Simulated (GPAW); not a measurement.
An input for GPAW 26.7.0 (YPO4 (I4_1/amd)):

```python
import json
import numpy as np
from gpaw.mpi import world
from gpaw.response.g0w0 import G0W0

gw = G0W0('full.gpw',
    filename='gw',
    kpts=[0, 1],
    bands=(38, 42),
    ecut=65,
    nbands=170,
    integrate_gamma='WS',
    frequencies={'type': 'nonlinear', 'domega0': 0.3, 'omega2': 30.0},
    eta=0.3,
    nblocksmax=True)
gw.calculate()
res = {mode: {k: v for k, v in r.items() if k != 'sigma_eskwn'}
       for mode, r in gw.all_results.items()}

if world.rank == 0:
    with open('result.json', 'w') as f:
        json.dump(res, f, default=lambda x: x.tolist())
```

The database entry behind the starting cell differs from later determinations by our own check (impure mineral, about 0.2 % long), so it need not match the best structure at ambient conditions.

```sh
mpirun -n 4 gpaw python run.py
```

The stored states that it reads are on a 4×4×4 mesh. The structure is tetragonal, space group I4_1/amd (No. 141). The conventional cell has a = 6.895 Å, b = 6.895 Å, c = 6.028 Å, α = 90.00°, β = 90.00°, γ = 90.00°. Nearest to Y lie 8 O at 2.31 to 2.38 Å. Nearest to P lie 4 O at 1.54 Å. O has 1 P at 1.54 Å and 2 Y at 2.31 to 2.38 Å nearest. Farther neighbours and most contacts between anions are not listed.

Question: Estimate wall time and host memory on 4 MPI ranks of Arm Neoverse V1, shared host.

It took 8.5 min; on shared hardware allow 4.3 min to 17 min. Peak host memory was 3.5 GiB.

The screening grows as filled bands × empty bands × pairs of k points, times the square of the screening basis for the matrix.

[Paths, hosts, dates, memory and timing lines, banners, echoed tables and standing remarks are left out of the program output.]

[Logs are printed without paths, hosts, clocks, repeated set-up lines and the standing remarks that a program may print on its own settings, such as how far it seeks lower states.]

[Runs of the session that timed out or met a known fault of the program may be left out.]

[Hosts, paths, dates, database ids (printed as entryN), source tags and the programs' standing remarks are cut or masked in the printed files.]
